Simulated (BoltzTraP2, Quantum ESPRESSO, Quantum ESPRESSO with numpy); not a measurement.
# BN: deformation potentials from strained cells, part 2 of 2

Aim: how do the band edges of BN move and split under small strains?

Quantum ESPRESSO 7.5; DFT LDA, scalar-relativistic, plane waves, PseudoDojo norm-conserving pseudopotentials.

So far. Step 6 (Ground state of the strained cell: uniform, -1 %): The run ends at a pressure of -2.76 GPa. Step 8 (Ground state of the strained cell: along z, +1 %): The run ends at a pressure of -17.31 GPa.

## 10. Ground state of the strained cell: along z, -1 %

The same strain reversed: the difference of the two runs gives the linear term.

The cell differs from the one that the last finished run ended in (a 2.577 → 2.551 Å, b 2.577 → 2.551 Å, α 60.2 → 59.8°, β 60.2 → 59.8°, γ 59.7 → 60.3°).

Input file scf.in:

```
&control
   calculation = 'scf'
   prefix = 'x'
   outdir = './tmp'
   pseudo_dir = './pseudo'
   tprnfor = .true.
   tstress = .true.
/
&system
   ibrav = 0
   nat = 2
   ntyp = 2
   ecutwfc = 84.0
   occupations = 'fixed'
   nbnd = 6
/
&electrons
   conv_thr = 1.0d-10
   mixing_beta = 0.7
   electron_maxstep = 100
/
ATOMIC_SPECIES
 B      10.8100  B.upf
 N      14.0070  N.upf
CELL_PARAMETERS angstrom
     0.000000000    1.813001000    1.794870990
     1.813001000    0.000000000    1.794870990
     1.813001000    1.813001000    0.000000000
ATOMIC_POSITIONS crystal
 B      0.000000000   0.000000000   0.000000000
 N      0.250000000   0.250000000   0.250000000
K_POINTS automatic
 8 8 8 0 0 0
```

Run with:

```
$ OMP_NUM_THREADS=1 mpirun -n 8 pw.x -nk 8 -in scf.in > scf.out
```

Output:

```text
[banner, memory and clock lines left out]
Program PWSCF v.7.5

     Message from routine setup:
     using ibrav=0 with symmetry is DISCOURAGED, use correct ibrav instead

     G-vector sticks info

     bravais-lattice index     =            0
     lattice parameter (alat)  =       4.8210  a.u.
     unit-cell volume          =      79.6262 (a.u.)^3
     number of atoms/cell      =            2
     number of atomic types    =            2
     number of electrons       =         8.00
[...]
atom    2 type  2   force =     0.00000000   -0.00000000   -0.00000000

     Total force =     0.000000     Total SCF correction =     0.000000

     Computing stress (Cartesian axis) and pressure

          total   stress  (Ry/bohr**3)                   (kbar)     P=     -103.25
[...]
-0.00000000  -0.00084037   0.00000000           -0.00     -123.62        0.00
   0.00000000  -0.00000000  -0.00042485            0.00       -0.00      -62.50

     XML data file, charge density, pseudopotentials, collected wavefunctions
[key lines of the parts left out:]
!    total energy              =     -26.85109126 Ry
convergence has been achieved in  12 iterations
```

The job ended after 1.7 s (8 MPI ranks of Arm Neoverse V2, shared host; peak memory 0.21 GiB; 13 s of CPU time).

The run ends at a pressure of -10.32 GPa.

## 11. Strained cell: along z, -1 %

Input file bands.in:

```
&control
  verbosity = 'high'
   calculation = 'bands'
   prefix = 'x'
   outdir = './tmp'
   pseudo_dir = './pseudo'
/
&system
  nbnd = 12
   ibrav = 0
   nat = 2
   ntyp = 2
   ecutwfc = 84.0
   occupations = 'fixed'
/
&electrons
  diago_full_acc = .true.
  diago_thr_init = 1.0d-9
   conv_thr = 1.0d-10
   mixing_beta = 0.7
   electron_maxstep = 100
/
ATOMIC_SPECIES
 B      10.8100  B.upf
 N      14.0070  N.upf
CELL_PARAMETERS angstrom
     0.000000000    1.813001000    1.794870990
     1.813001000    0.000000000    1.794870990
     1.813001000    1.813001000    0.000000000
ATOMIC_POSITIONS crystal
 B      0.000000000   0.000000000   0.000000000
 N      0.250000000   0.250000000   0.250000000
K_POINTS crystal
 4
   0.000000000  0.500000000  0.500000000 1
   0.500000000  0.000000000  0.500000000 1
   0.500000000  0.500000000  0.000000000 1
   0.000000000  0.000000000  0.000000000 1
```

Run with:

```
$ OMP_NUM_THREADS=1 mpirun -n 8 pw.x -nk 8 -in bands.in > bands.out
```

Output:

```text
[banner, memory and clock lines left out]
Program PWSCF v.7.5

     Atomic positions and unit cell read from directory:
     ./tmp/x.save/

     Message from routine setup:
     using ibrav=0 with symmetry is DISCOURAGED, use correct ibrav instead

     Message from routine divide_et_impera:
     suboptimal parallelization: some nodes have no k-points

     G-vector sticks info

     bravais-lattice index     =            0
     lattice parameter (alat)  =       4.8210  a.u.
     unit-cell volume          =      79.6262 (a.u.)^3
     number of atoms/cell      =            2
[...]
-3.5119   1.9862   6.0325   6.0351  15.4037  20.2632  28.5346  28.6875
    31.3392  37.8673  44.4953  44.7652

          k = 0.0000 0.7036 0.0000 (  1034 PWs)   bands (ev):

    -3.5119   1.9862   6.0325   6.0351  15.4037  20.2632  28.5346  28.6875
    31.3392  37.8673  44.4953  44.7652

          k = 0.0000 0.0000 0.7107 (  1034 PWs)   bands (ev):

    -3.3941   2.1334   5.8975   5.8975  15.2275  20.0252  28.6398  28.6398
    31.5470  37.9300  44.4648  44.4648

          k = 0.0000 0.0000 0.0000 (  1005 PWs)   bands (ev):

    -9.1474  10.8911  10.8911  10.9896  19.6274  19.6991  19.6991  21.3800
    35.4167  38.8415  38.9908  38.9908

     XML data file, pseudopotentials, collected wavefunctions
```

Wall time 0.88 s (8 MPI ranks); peak memory 0.21 GiB; 6.2 s of CPU time.

From the highest filled level of the list; bands 1 to 4 are filled. Levels at the listed points:

| k1 | k2 | k3 | band 2 (eV) | band 3 (eV) | band 4 (eV) | band 5 (eV) | band 6 (eV) | band 7 (eV) |
| --- | --- | --- | --- | --- | --- | --- | --- | --- |
| 0 | 0.5 | 0.5 | -9.003 | -4.957 | -4.955 | 4.414 | 9.274 | 17.55 |
| 0.5 | 0 | 0.5 | -9.003 | -4.957 | -4.955 | 4.414 | 9.274 | 17.55 |
| 0.5 | 0.5 | 0 | -8.856 | -5.092 | -5.092 | 4.238 | 9.036 | 17.65 |
| 0 | 0 | 0 | -0.0985 | -0.0985 | 0 | 8.638 | 8.71 | 8.71 |

## 12. Ground state of the strained cell: shear along [111], +1 %

A shear along [111] gives the trigonal potential and C44. The ions follow it, since the sublattices can shift against each other.

The cell differs from the one that the last finished run ended in (a 2.551 → 2.590 Å, b 2.551 → 2.590 Å, c 2.564 → 2.590 Å, α 59.8 → 58.7°, β 59.8 → 58.7°, γ 60.3 → 58.7°).

Input file relax.in:

```
&control
   calculation = 'relax'
   prefix = 'x'
   outdir = './tmp'
   pseudo_dir = './pseudo'
   tprnfor = .true.
   tstress = .true.
   forc_conv_thr = 2.0d-05
   etot_conv_thr = 1.0d-07
   nstep = 40
/
&system
   ibrav = 0
   nat = 2
   ntyp = 2
   ecutwfc = 84.0
   occupations = 'fixed'
   nbnd = 6
/
&electrons
   conv_thr = 1.0d-10
   mixing_beta = 0.7
   electron_maxstep = 100
/
&ions
/
ATOMIC_SPECIES
 B      10.8100  B.upf
 N      14.0070  N.upf
CELL_PARAMETERS angstrom
     0.036260020    1.831131010    1.831131010
     1.831131010    0.036260020    1.831131010
     1.831131010    1.831131010    0.036260020
ATOMIC_POSITIONS crystal
 B      0.000000000   0.000000000   0.000000000
 N      0.250000000   0.250000000   0.250000000
K_POINTS automatic
 8 8 8 0 0 0
```

Run with:

```
$ OMP_NUM_THREADS=1 mpirun -n 8 pw.x -nk 8 -in relax.in > relax.out
```

Output:

```text
[banner, memory and clock lines left out]
Program PWSCF v.7.5

     Message from routine setup:
     using ibrav=0 with symmetry is DISCOURAGED, use correct ibrav instead

     G-vector sticks info

     bravais-lattice index     =            0
     lattice parameter (alat)  =       4.8941  a.u.
     unit-cell volume          =      80.4065 (a.u.)^3
     number of atoms/cell      =            2
     number of atomic types    =            2
     number of electrons       =         8.00
[...]
Gradient error          =      3.4E-06 Ry/Bohr

     bfgs converged in   3 scf cycles and   2 bfgs steps
     (criteria: energy <  1.0E-07 Ry, force <  2.0E-05 Ry/Bohr)

     End of BFGS Geometry Optimization

     Final energy             =     -26.8491554685 Ry

     File ./tmp/x.bfgs deleted, as requested
Begin final coordinates

ATOMIC_POSITIONS (crystal)
B               -0.0000266486       -0.0000266486       -0.0000266486
N                0.2500266486        0.2500266486        0.2500266486
End final coordinates

     XML data file, charge density, pseudopotentials, collected wavefunctions
[key lines of the parts left out:]
!    total energy              =     -26.84915547 Ry
convergence has been achieved in   3 iterations
```

Wall time 2.6 s (8 MPI ranks); peak memory 0.21 GiB.

## 13. Strained cell: shear along [111], +1 %

bands.in: that of step 11 with these lines changed.

```diff
@@ -26,8 +26,8 @@
 CELL_PARAMETERS angstrom
-     0.000000000    1.813001000    1.794870990
-     1.813001000    0.000000000    1.794870990
-     1.813001000    1.813001000    0.000000000
+     0.036260020    1.831131010    1.831131010
+     1.831131010    0.036260020    1.831131010
+     1.831131010    1.831131010    0.036260020
 ATOMIC_POSITIONS crystal
- B      0.000000000   0.000000000   0.000000000
- N      0.250000000   0.250000000   0.250000000
+ B     -0.000026649  -0.000026649  -0.000026649
+ N      0.250026649   0.250026649   0.250026649
 K_POINTS crystal
```

Run with:

```
$ OMP_NUM_THREADS=1 mpirun -n 8 pw.x -nk 8 -in bands.in > bands.out
```

Output:

```text
[banner, memory and clock lines left out]
Program PWSCF v.7.5

     Atomic positions and unit cell read from directory:
     ./tmp/x.save/

     Message from routine setup:
     using ibrav=0 with symmetry is DISCOURAGED, use correct ibrav instead

     Message from routine divide_et_impera:
     suboptimal parallelization: some nodes have no k-points

     G-vector sticks info

     bravais-lattice index     =            0
     lattice parameter (alat)  =       4.8941  a.u.
     unit-cell volume          =      80.4065 (a.u.)^3
     number of atoms/cell      =            2
[...]
-3.5814   1.9396   5.7123   6.0616  15.1531  20.0068  28.1878  28.3452
    31.1780  37.5411  44.1701  44.2651

          k =-0.0071 0.7144-0.0071 (  1046 PWs)   bands (ev):

    -3.5814   1.9396   5.7123   6.0616  15.1531  20.0068  28.1878  28.3452
    31.1780  37.5411  44.1701  44.2651

          k =-0.0071-0.0071 0.7144 (  1046 PWs)   bands (ev):

    -3.5814   1.9396   5.7123   6.0616  15.1531  20.0068  28.1878  28.3452
    31.1780  37.5411  44.1701  44.2651

          k = 0.0000 0.0000 0.0000 (  1013 PWs)   bands (ev):

    -9.1958  10.6777  10.8106  10.8106  18.7449  19.7422  19.7422  21.2863
    35.0741  38.5343  38.8350  38.8350

     XML data file, pseudopotentials, collected wavefunctions
```

Run time: 0.87 s. Hardware: 8 MPI ranks; peak memory 0.21 GiB.

From the highest filled level of the list; bands 1 to 4 are filled. Levels at the listed points:

| k1 | k2 | k3 | band 2 (eV) | band 3 (eV) | band 4 (eV) | band 5 (eV) | band 6 (eV) | band 7 (eV) |
| --- | --- | --- | --- | --- | --- | --- | --- | --- |
| 0 | 0.5 | 0.5 | -8.871 | -5.098 | -4.749 | 4.343 | 9.196 | 17.38 |
| 0.5 | 0 | 0.5 | -8.871 | -5.098 | -4.749 | 4.343 | 9.196 | 17.38 |
| 0.5 | 0.5 | 0 | -8.871 | -5.098 | -4.749 | 4.343 | 9.196 | 17.38 |
| 0 | 0 | 0 | -0.1328 | 0 | 0 | 7.934 | 8.932 | 8.932 |

## 14. Ground state of the strained cell: shear along [111], -1 %

The same strain reversed: the difference of the two runs gives the linear term.

The cell differs from the one that the last finished run ended in (a 2.590 → 2.539 Å, b 2.590 → 2.539 Å, c 2.590 → 2.539 Å, α 58.7 → 61.3°, β 58.7 → 61.3°, γ 58.7 → 61.3°).

relax.in: that of step 12 with these lines changed.

```diff
@@ -30,5 +30,5 @@
 CELL_PARAMETERS angstrom
-     0.036260020    1.831131010    1.831131010
-     1.831131010    0.036260020    1.831131010
-     1.831131010    1.831131010    0.036260020
+    -0.036260020    1.794870990    1.794870990
+     1.794870990   -0.036260020    1.794870990
+     1.794870990    1.794870990   -0.036260020
 ATOMIC_POSITIONS crystal
```

Run with:

```
$ OMP_NUM_THREADS=1 mpirun -n 8 pw.x -nk 8 -in relax.in > relax.out
```

Output:

```text
[banner, memory and clock lines left out]
Program PWSCF v.7.5

     Message from routine setup:
     using ibrav=0 with symmetry is DISCOURAGED, use correct ibrav instead

     G-vector sticks info

     bravais-lattice index     =            0
     lattice parameter (alat)  =       4.7972  a.u.
     unit-cell volume          =      80.4062 (a.u.)^3
     number of atoms/cell      =            2
     number of atomic types    =            2
     number of electrons       =         8.00
[...]
Gradient error          =      1.1E-06 Ry/Bohr

     bfgs converged in   3 scf cycles and   2 bfgs steps
     (criteria: energy <  1.0E-07 Ry, force <  2.0E-05 Ry/Bohr)

     End of BFGS Geometry Optimization

     Final energy             =     -26.8491065194 Ry

     File ./tmp/x.bfgs deleted, as requested
Begin final coordinates

ATOMIC_POSITIONS (crystal)
B               -0.0002536371       -0.0002536371       -0.0002536371
N                0.2502536371        0.2502536371        0.2502536371
End final coordinates

     XML data file, charge density, pseudopotentials, collected wavefunctions
[key lines of the parts left out:]
!    total energy              =     -26.84910652 Ry
convergence has been achieved in   4 iterations
```

Run time: 2.8 s. Hardware: 8 MPI ranks; peak memory 0.21 GiB; 21 s of CPU time.

## 15. Strained cell: shear along [111], -1 %

bands.in: that of step 13 with these lines changed.

```diff
@@ -26,8 +26,8 @@
 CELL_PARAMETERS angstrom
-     0.036260020    1.831131010    1.831131010
-     1.831131010    0.036260020    1.831131010
-     1.831131010    1.831131010    0.036260020
+    -0.036260020    1.794870990    1.794870990
+     1.794870990   -0.036260020    1.794870990
+     1.794870990    1.794870990   -0.036260020
 ATOMIC_POSITIONS crystal
- B     -0.000026649  -0.000026649  -0.000026649
- N      0.250026649   0.250026649   0.250026649
+ B     -0.000253637  -0.000253637  -0.000253637
+ N      0.250253637   0.250253637   0.250253637
 K_POINTS crystal
```

Run with:

```
$ OMP_NUM_THREADS=1 mpirun -n 8 pw.x -nk 8 -in bands.in > bands.out
```

Output:

```text
[banner, memory and clock lines left out]
Program PWSCF v.7.5

     Atomic positions and unit cell read from directory:
     ./tmp/x.save/

     Message from routine setup:
     using ibrav=0 with symmetry is DISCOURAGED, use correct ibrav instead

     Message from routine divide_et_impera:
     suboptimal parallelization: some nodes have no k-points

     G-vector sticks info

     bravais-lattice index     =            0
     lattice parameter (alat)  =       4.7972  a.u.
     unit-cell volume          =      80.4062 (a.u.)^3
     number of atoms/cell      =            2
[...]
-3.5798   1.9419   5.6888   6.0858  15.1503  20.0103  28.2378  28.2939
    31.1728  37.5381  44.1667  44.2651

          k = 0.0071 0.7002 0.0071 (  1042 PWs)   bands (ev):

    -3.5798   1.9419   5.6888   6.0858  15.1503  20.0103  28.2378  28.2939
    31.1728  37.5381  44.1667  44.2651

          k = 0.0071 0.0071 0.7002 (  1042 PWs)   bands (ev):

    -3.5798   1.9419   5.6888   6.0858  15.1503  20.0103  28.2378  28.2939
    31.1728  37.5381  44.1667  44.2651

          k = 0.0000 0.0000 0.0000 (  1025 PWs)   bands (ev):

    -9.1950  10.7216  10.7216  10.8586  19.2210  19.2210  19.6567  21.4157
    35.0787  38.6949  38.6949  38.8521

     XML data file, pseudopotentials, collected wavefunctions
```

Wall time 0.85 s (8 MPI ranks); peak memory 0.21 GiB.

From the highest filled level of the list; bands 1 to 4 are filled. Levels at the listed points:

| k1 | k2 | k3 | band 2 (eV) | band 3 (eV) | band 4 (eV) | band 5 (eV) | band 6 (eV) | band 7 (eV) |
| --- | --- | --- | --- | --- | --- | --- | --- | --- |
| 0 | 0.5 | 0.5 | -8.917 | -5.17 | -4.773 | 4.292 | 9.152 | 17.38 |
| 0.5 | 0 | 0.5 | -8.917 | -5.17 | -4.773 | 4.292 | 9.152 | 17.38 |
| 0.5 | 0.5 | 0 | -8.917 | -5.17 | -4.773 | 4.292 | 9.152 | 17.38 |
| 0 | 0 | 0 | -0.137 | -0.137 | 0 | 8.362 | 8.362 | 8.798 |

## 16. Deformation potentials

Levels of different cells share no zero. Differences between bands need none; single edges are taken against the potential at the nuclei.

This step: DFT LDA, scalar-relativistic, plane waves, PseudoDojo norm-conserving pseudopotentials (Quantum ESPRESSO with numpy post-processing).

This step gave:

| Property | Result |
| --- | --- |
| bulk modulus | 349.7 GPa |
| conduction volume potential | 0.568 eV, from the electrostatic potential at the nuclei |
| valence volume potential | 1.943 eV, from the electrostatic potential at the nuclei |
| C11 | 756.2 GPa |
| C12 | 145.5 GPa |
| C44 | 436 GPa |
| shear deformation potential b | -3.299 eV (Bir-Pikus, valence band at Γ) |
| shear deformation potential d | -2.597 eV (Bir-Pikus, valence band at Γ) |
| Ξu of the X valleys | 17.37 eV, Herring-Vogt Xi_u of that conduction valley |
| effective acoustic potentials | 10.84, 5.98 eV, electrons and holes, as the scattering model takes them: the volume part, with a shear part where a uniaxial potential or b and d were obtained; below cubic symmetry the r.m.s. over the strain directions that were run, each counted once |
| volume deformation potential of the gap | -1.375 eV, dE_gap/dlnV |
| pressure coefficient of the gap | 3.9 meV/GPa |

Central differences at +-0.01; hydro per unit volume strain; trig: xy = yz = xz; mean over a degenerate set; potential at the nuclei: smooth potential under a Gaussian of 0.2 Å, mean over atoms; neither reference gives absolute potentials. Deformation, by row:

| strain | band | point | kx (Å⁻¹) | ky (Å⁻¹) | kz (Å⁻¹) | dE/d(strain), from the electrostatic potential at the nuclei (eV) | the same from the deepest semicore band (eV) | lowest branch less the mean (eV) | highest branch less the mean (eV) |
| --- | --- | --- | --- | --- | --- | --- | --- | --- | --- |
| hydro | conduction | X | -1.733 | 0 | 0 | 0.568 | - | - | - |
| hydro | valence | Γ | 0 | 0 | 0 | 1.943 | - | 0 | 0 |
| zz | conduction | X | -1.733 | 0 | 0 | -5.224 | - | - | - |
| zz | conduction | X | 0 | 0 | -1.733 | 12.15 | - | - | - |
| zz | valence | Γ | 0 | 0 | 0 | 1.945 | - | -6.599 | 3.299 |
| trig | conduction | X | -1.733 | 0 | 0 | 0.142 | - | - | - |
| trig | valence | Γ | 0 | 0 | 0 | -0.047 | - | -8.995 | 4.497 |

One per cent more volume, by uniform scaling, moves the gap of 4.41 eV by -14 meV.

## 17. Summary of results

```yaml
bulk_modulus: 349.7 GPa
conduction_volume_potential: 0.568 eV, from the electrostatic potential at the nuclei
valence_volume_potential: 1.943 eV, from the electrostatic potential at the nuclei
c11: 756.2 GPa
c12: 145.5 GPa
c44: 436 GPa
shear_deformation_potential_b: -3.299 eV (Bir-Pikus, valence band at Γ)
shear_deformation_potential_d: -2.597 eV (Bir-Pikus, valence band at Γ)
u_of_the_x_valleys: 17.37 eV, Herring-Vogt Xi_u of that conduction valley
effective_acoustic_potentials: 10.84, 5.98 eV, electrons and holes, as the scattering model takes them: the volume part, with a shear part where a uniaxial potential or b and d were obtained; below cubic symmetry the r.m.s. over the strain directions that were run, each counted once
volume_deformation_potential_of_the_gap: -1.375 eV, dE_gap/dlnV
pressure_coefficient_of_the_gap: 3.9 meV/GPa
```

What this shows: The gap changes by -1.38 eV per unit of uniform volume strain, and by 4 meV per GPa of hydrostatic pressure. Uniform shrinking of the cell opens the gap. A stretch along a cube axis splits the equivalent conduction valleys, which repopulates them and changes the conductivity mass. Differences between bands need no reference. Shifts of a single edge depend on the reference, and the one used here is not absolute. Without spin–orbit coupling the valence top is threefold; the coupling would split off one band and change the heavy-hole masses.

[Launcher and loader lines and one remark on files are left out of these logs.]

[Logs are printed without paths, hosts, clocks, repeated set-up lines and the standing remarks that a program may print on its own settings, such as how far it seeks lower states.]

[Hosts, paths, dates, database ids (printed as entryN), source tags and the programs' standing remarks are cut or masked in the printed files.]
